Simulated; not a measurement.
# Charge state +2 of B_Li in LiF (Fm-3m), part 2 of 2

Wanted: the geometry of B_Li at charge +2 in LiF (Fm-3m), and the states that it brings. We take a cell of 54 host atoms with 1 Li taken out and 1 B put in.

Plane-wave PAW DFT, PBEsol; relaxation and single points of a defect supercell at fixed charge in a uniform background.

So far. Step 2 (Relaxing the atoms, PBEsol): Among the atoms that came to bonding distance: F28–B51 1.43 Å (from 2.00); F32–B51 1.43 Å (from 2.00); F34–B51 1.40 Å (from 2.00).

### 3. Single point on the relaxed structure

Level of this step: plane-wave PAW DFT, PBEsol; single point of a charged defect supercell on the structure relaxed with PBEsol; PAW set soft_1.

Defect states can disperse in a cell of this size, so the energy is taken again at a 2×2×2 shifted mesh, on the relaxed structure. This run also reports how far each state near the gap is spread.

The sampling is now a 2×2×2 shifted mesh.

Input file qp2.point/input.yaml:

```yaml
crystal:
  checkpoint: "../qp2.relax.run"
  host: checkpoint
total_charge: 2
basis:
  ecutwfc: 420
  xc_grid: 2
hamiltonian:
  xc: pbesol
  pseudopotentials: { kind: paw, paw: { folder: soft_1 }, xc_functional: pbe }
kpoints:
  mp_grid: { grid: [2, 2, 2], shift: [0.5, 0.5, 0.5] }
scf:
  occupations: { method: fermi_dirac, width: 0.01 }
  max_iter: 60
output:
  forces: true
  eigenvalues: true
  charged_corrections:
    epsilon: 2.09
    static_epsilon: 9.46
    defect_position: [0.666667, 0.666667, 0.333333]
  eigenstates: { localisation: true }
  populations: true
  band_densities: [{ bands: [v1, v1] }, { bands: [c1, c1] }]
  write_density: true
  write_potential: true
  volumetric_format: npy
checkpoint:
  read: "../qp2.relax.run"
  write: "../qp2.point.run"
  compress: false
  write_wavefunctions: false
  write_every: 100000
```

On the command line:

```sh
$ dft run input.yaml --threads 4 --pin off --max-ram 7536MiB --backend cpu --events-out ev --progress --plain --runs-dir out
```

Numbers of over 12 decimals in the logs are rounded to 6 here.

Output:

```text
[...]
crystal.checkpoint: the structure is that of <dir>, a `relax` run, at its step 11: its result, under pbesol at a charge of 2 e; 54 atoms read, 0 with a starting moment; crystal.structure_sha256 for this input is
[...]
Crystal: 54 atoms, lattice volume = 434.138 Å³
Basis set: ecut = 420 eV, 8441 PW (Γ), exchange–correlation on 120×120×120 points (8 copies of the dense FFT grid, shifted against one another)
Bands: 188, of which v1, the nominal top of the filled ones, is band 134 counted from 1 (133 counted from 0)
Symmetry: 1 space group operations
[...]
k-points: 4 of 8 (time reversal used)
[...]
SCF iter   6: F=-27133.688665 eV  HF=-27133.688665 eV  |F-HF|=2.93e-9  |Δ(HF+E_count)|=   6.00e-8  Δρ=2.20e-6  dr2=1.37e-8  ethr=3.73e-11  ⟨swp⟩=8.0  Hψ=3994  notcnv=0
SCF 1 converged in 6 iterations: F = -27133.688665 eV  dr2 = 1.37e-8
[...]
SCF converged after 6 iterations
Free energy (F): -27133.688665 eV
[...]
Internal energy: -27133.688665 eV  (E = F + TS)
E sigma→0 (E₀):  -27133.688665 eV
Fermi energy:    5.516342 eV
[...]
--- Forces (eV/Å), atoms counted from 1 ---
  atom   1  Li     0.00092721     0.00150168     0.00238184
  atom   2  F     -0.00023269     0.00101370    -0.00264606
  [... 10 atoms left out ...]
  atom  13  Li     0.00028041    -0.00239527    -0.00092242
  [... 1 atom left out ...]
  atom  15  Li    -0.00033904     0.00915283     0.00810165
  [... 12 atoms left out ...]
  atom  28  F      0.00432591     0.00567641    -0.01860751
  [... 3 atoms left out ...]
  atom  32  F      0.00409324    -0.02036916     0.00399696
  [... 1 atom left out ...]
  atom  34  F      0.02927971     0.00678625     0.00716959
  [... 4 atoms left out ...]
  atom  39  Li     0.00190306    -0.00220260    -0.00141847
  [... 4 atoms left out ...]
  atom  44  F     -0.03826513    -0.00404822    -0.00441198
  [... 1 atom left out ...]
  atom  46  F     -0.00788401    -0.01480075    -0.00350607
  [... 3 atoms left out ...]
  atom  50  F     -0.00770139    -0.00344967    -0.01441906
  atom  51  B      0.00706827     0.00699275     0.00519835
  [... 3 atoms left out ...]
  max |Σ_I F_I| component: 1.39e-5 eV/Å
--- Charged-cell corrections in eV (Makov–Payne, q = +2.000 e, ε = 2.090 of the electrons, 9.460 with the ions) ---
[...]
E_corr1          = +5.256127  (monopole, q²α_M/2εL)
  F Makov-Payne    = n/a  (the rows are of the electrons' constant alone; dft place-levels tells what screens the charge)
[...]
--- Band table (eV) ---
[...]
[... further k-points left out ...]
--- Löwdin populations: 54 sites ---
  site symbol       q [e]
     0     Li      2.2148
     1      F      7.7134
  [... 10 atoms left out ...]
    12     Li      2.2113
  [... 1 atom left out ...]
    14     Li      2.2142
  [... 12 atoms left out ...]
    27      F      7.3524
  [... 3 atoms left out ...]
    31      F      7.3524
  [... 1 atom left out ...]
    33      F      7.3159
  [... 4 atoms left out ...]
    38     Li      2.2112
  [... 4 atoms left out ...]
    43      F      7.3156
  [... 1 atom left out ...]
    45      F      7.7192
  [... 3 atoms left out ...]
    49      F      7.7192
    50      B      2.1911
  [... 3 atoms left out ...]
  spilling = 0.005824 (of n_electrons = 268.000000)
--- Band densities, each state counted as filled ---
  window                                       electrons  max residual (eV)  cut levels
  bands: [v1, v1]                               2.000000             2.7e-9           0
  bands: [c1, c1]                               2.000000             7.6e-5           0
```

Run time: 23 s. Hardware: 4 threads of Arm Neoverse V2, shared host; peak memory 1.8 GiB.

The column dr2 measures how far the density is from self-consistency, as an energy; F and HF (Harris–Foulkes) agree once it is small.

Under PBEsol at a 2×2×2 shifted mesh the largest force component on this structure is 0.04 eV/Å.

States next to the filling edge at the first k-point, on the run's own zero (eigenstates.tsv). The participation number counts the atoms that a state is spread over, of 54; bands count from 0.

```
spin  band  energy (eV)  occupation  participation  largest share on  share
both   128        1.072        2.00           14.4               F46   0.14
both   129        1.088        2.00           13.0               F24   0.19
both   130        1.104        2.00           11.2               F52   0.21
both   131        1.107        2.00           13.8               F46   0.14
both   132        1.196        2.00           12.8               F46   0.14
both   133        1.320        2.00            5.4               F46   0.26
both   134        9.706        0.00           37.5               F44   0.06
both   135       10.558        0.00           24.3              Li23   0.10
both   136       11.290        0.00           30.3               B51   0.08
both   137       11.603        0.00           44.5               F26   0.04
both   138       11.670        0.00           27.9               F32   0.08
```

Under PBEsol at the first k-point of a 2×2×2 shifted mesh, the highest filled state is spread over 5 of 54 atoms, and the lowest empty one, 8.39 eV above it, is spread over 38 of 54 atoms.

Löwdin populations of the atoms near the centre, and their excess over far atoms of the same element, which can also hold differences between inequivalent host sites (the log counts sites from 0):

```
atom  distance from the centre (Å)  electrons  excess
 B51                          0.60      2.191       -
 F44                          1.24      7.316  -0.400
 F34                          1.25      7.316  -0.399
 F32                          1.84      7.352  -0.363
 F28                          1.85      7.352  -0.363
 F50                          2.22      7.719   0.004
 F46                          2.23      7.719   0.004
Li15                          2.72      2.214   0.002
```

Smooth density of the highest filled band in the ac plane at fractional y = 0.667, through the centre, with atoms of Li and B within 0.45 Å of it.

Ten steps, logarithmic in the rise over the least value, from '0' (-0.12 × 1e-3 Å⁻³) to '9' (7.52 × 1e-3 Å⁻³), each cell a mean:
```
112344322222222222233322
222455432222322222234432
222345532322222222233432
222234433343222223333332
222222323444222224444222
222222222444322223554322
222222222344332212344322
222222222233332222233322
222222222233322212234432
222223222234432222245543
222223322234565345545664
322222222224677547864564
333212222223467647997554
323322222222245647999744
422322222222223435899866
412222222222222433689866
542222222222222343589986
543232222222222345579997
544332222222222357768997
455432222222222357757887
346543222223222346655566
245543222223322234542443
234443222222222223332220
332333222222222222222221
```
Columns run along a (8.5 Å), rows up along c (8.5 Å). Atoms in or near the plane, at fractional coordinates: Li at (0.00, 0.00), Li at (0.99, 0.33), Li at (0.00, 0.67), Li at (0.33, 0.00), Li at (0.30, 0.33), Li at (0.31, 0.69), Li at (0.66, 0.98), B at (0.60, 0.33), Li at (0.69, 0.67).

Smooth density of the lowest empty band in the ac plane at fractional y = 0.667, through the centre, with atoms of Li and B within 0.45 Å of it.

Ten steps, logarithmic in the rise over the least value, from '0' (0.000 Å⁻³) to '9' (0.077 Å⁻³), each cell a mean:
```
331111113123221563555554
311111111222221353344554
321100112233221110133444
321100012333322100012333
221100013344432211011223
222111323455543211111112
112211563556654221111112
312221355566665443111113
222222234566666543101111
112223345666655542111111
122223345565433444211111
222223344555421234322111
211122344445433234332211
111111234444566554433211
011100224544568986543211
211101443455557998654313
211110232455456898754321
001111011344445777654321
111111112344444543333332
111122222344455541123332
111112222334455554223432
111111112333445666555542
200111022233334566666543
431111033123332455666654
```
Columns run along a (8.5 Å), rows up along c (8.5 Å). Atoms in or near the plane, at fractional coordinates: Li at (0.00, 0.00), Li at (0.99, 0.33), Li at (0.00, 0.67), Li at (0.33, 0.00), Li at (0.30, 0.33), Li at (0.31, 0.69), Li at (0.66, 0.98), B at (0.60, 0.33), Li at (0.69, 0.67).

Electrostatic potential energy in the ac plane at fractional y = 0.667, through the centre, with atoms of Li and B within 0.45 Å of it. With pseudopotentials it is smooth inside the atoms' cores, unlike the true potential.

Ten even steps from '_' (-31 eV) to '@' (8 eV), each cell a mean:
```
..::**@@@@@@##--__::##@@@@@@**..__::##@@@@@@%%++
**++##@@@@@@@@##++++##@@@@@@%%++::--##@@@@@@@@%%
@@%%@@@@@@@@@@@@%%%%@@@@@@@@@@%%####%%@@@@@@@@@@
@@@@@@@@@@@@@@@@@@@@@@@@@@@@@@@@@@@@@@@@@@@@@@@@
@@@@@@@@@@%%%%%%@@@@@@@@@@@@@@@@@@@@@@@@@@@@@@@@
%%@@@@@@@@##==++##@@@@@@@@@@%%##%%@@@@@@@@%%##**
--##@@@@@@**::__--##@@@@@@@@**----**@@@@@@%%++::
__==%%@@@@%%--__..++%%@@@@@@##::__::##@@@@%%++..
..::##@@@@@@##==::++%%@@@@@@%%++....++@@@@@@%%--
++++##@@@@@@@@%%####%%@@@@@@@@%%**==**@@@@@@@@%%
@@%%@@@@@@@@@@@@@@@@@@@@@@@@@@@@@@%%%%@@@@@@@@@@
@@@@@@@@@@@@@@@@@@@@@@@@@@%%%%@@@@@@@@@@@@@@@@@@
@@@@@@@@@@@@@@@@@@@@@@%%%%##**%%@@@@@@@@@@@@@@@@
%%@@@@@@@@####%%@@@@%%%%**==++##@@@@@@@@@@%%####
++%%@@@@%%++::--**%%%%##--____--##@@@@@@@@##==::
__++%%@@@@**..__--##%%%%==______++%%@@@@@@%%==__
..==%%@@@@%%==..::**%%%%##::____--##@@@@@@@@##::
++**%%@@@@@@%%++++##%%@@%%##--::==##%%@@@@@@@@##
%%%%@@@@@@@@@@@@%%%%@@@@@@%%%%####**##@@@@@@@@@@
@@@@@@@@@@@@@@@@@@@@@@@@@@@@@@%%%%%%##@@@@@@@@@@
@@@@@@@@@@@@@@@@@@@@@@@@@@@@@@@@@@@@@@@@@@@@@@@@
##@@@@@@@@@@####%%@@@@@@@@@@%%%%%%@@@@@@@@@@##**
--**@@@@@@%%++::==##@@@@@@%%**==**%%@@@@@@%%**::
__::##@@@@@@++____==%%@@@@%%==....**%%@@@@@@**::
```
Columns run along a (8.5 Å; values clipped at the 3rd and 97th percentile), rows up along c (8.5 Å). Atoms in or near the plane, at fractional coordinates: Li at (0.00, 0.00), Li at (0.99, 0.33), Li at (0.00, 0.67), Li at (0.33, 0.00), Li at (0.30, 0.33), Li at (0.31, 0.69), Li at (0.66, 0.98), B at (0.60, 0.33), Li at (0.69, 0.67).

From the caveats of place-levels on the PBEsol run of this state at a 2×2×2 shifted mesh, each cut to its opening words:

- charge +2: it parts from the run at its places by a charge that spreads by about 2 Å along one vector (1.2 Å or more is wide), by its potential at epsilon 2.09, taken for [...]
- charge +2: its alignment with the host at atomic sites is doubtful: the cell is too small to show whether the defect's potential has decayed: take a larger one

### 4. Results

```
charge                                                                 : +2
total moment                                                           : none, the run has no spin polarisation
energy gained in the first finished relaxation of this state as set up : 7.32 eV, from the randomly displaced start
largest displacement from the ideal sites                              : 0.76 Å
neighbours of B51                                                      : F 1.40, F 1.40, F 1.43, F 1.43, Li 2.56, F 2.68, F 2.68 Å
move of B51 off its site                                               : 0.60 Å
highest filled state at the first k-point                              : spread over 5 of 54 atoms
lowest empty state at the first k-point                                : 8.39 eV above it, spread over 38 of 54 atoms
```

At charge +2 the cell relaxes by 7.32 eV from its start (a figure that depends in part on that start) in its first finished relaxation; after the last one (PBEsol) atoms stand up to 0.76 Å from the ideal sites; at the first k-point the highest filled state is spread over 5 of 54 atoms and the lowest empty one lies 8.39 eV above it. place-levels (PBEsol) holds charge +2 at 0 μB, and puts (+2/+1) at 5.67 eV above the valence top, with a gap of 9.06 eV. The energy fell by 7.319 eV from the randomly displaced start; against the sites as typed, F44 ends farthest off, by 0.76 Å, once the mean shift is taken out. Against a neutral run at the same places, place-levels reads the difference in charge as wide (2.05 Å where it is widest against the cell, wide from 1.20 Å); the carrier so read can be that of either run. Keep in mind: the images are only 8.5 Å apart; PBEsol makes the gap too small and tends to spread out bound carriers.

[Logs are printed without paths, hosts, clocks, repeated set-up lines and the standing remarks that a program may print on its own settings, such as how far it seeks lower states.]

[Hosts, paths, dates, database ids (printed as entryN), source tags and the programs' standing remarks are cut or masked in the printed files.]

[A defect's name tells the site on which it was built; relaxed atoms can leave that site.]

[For some hosts the program warned that the k-mesh of the response run may be too coarse for force constants and the static dielectric constant; such warnings are not shown here.]
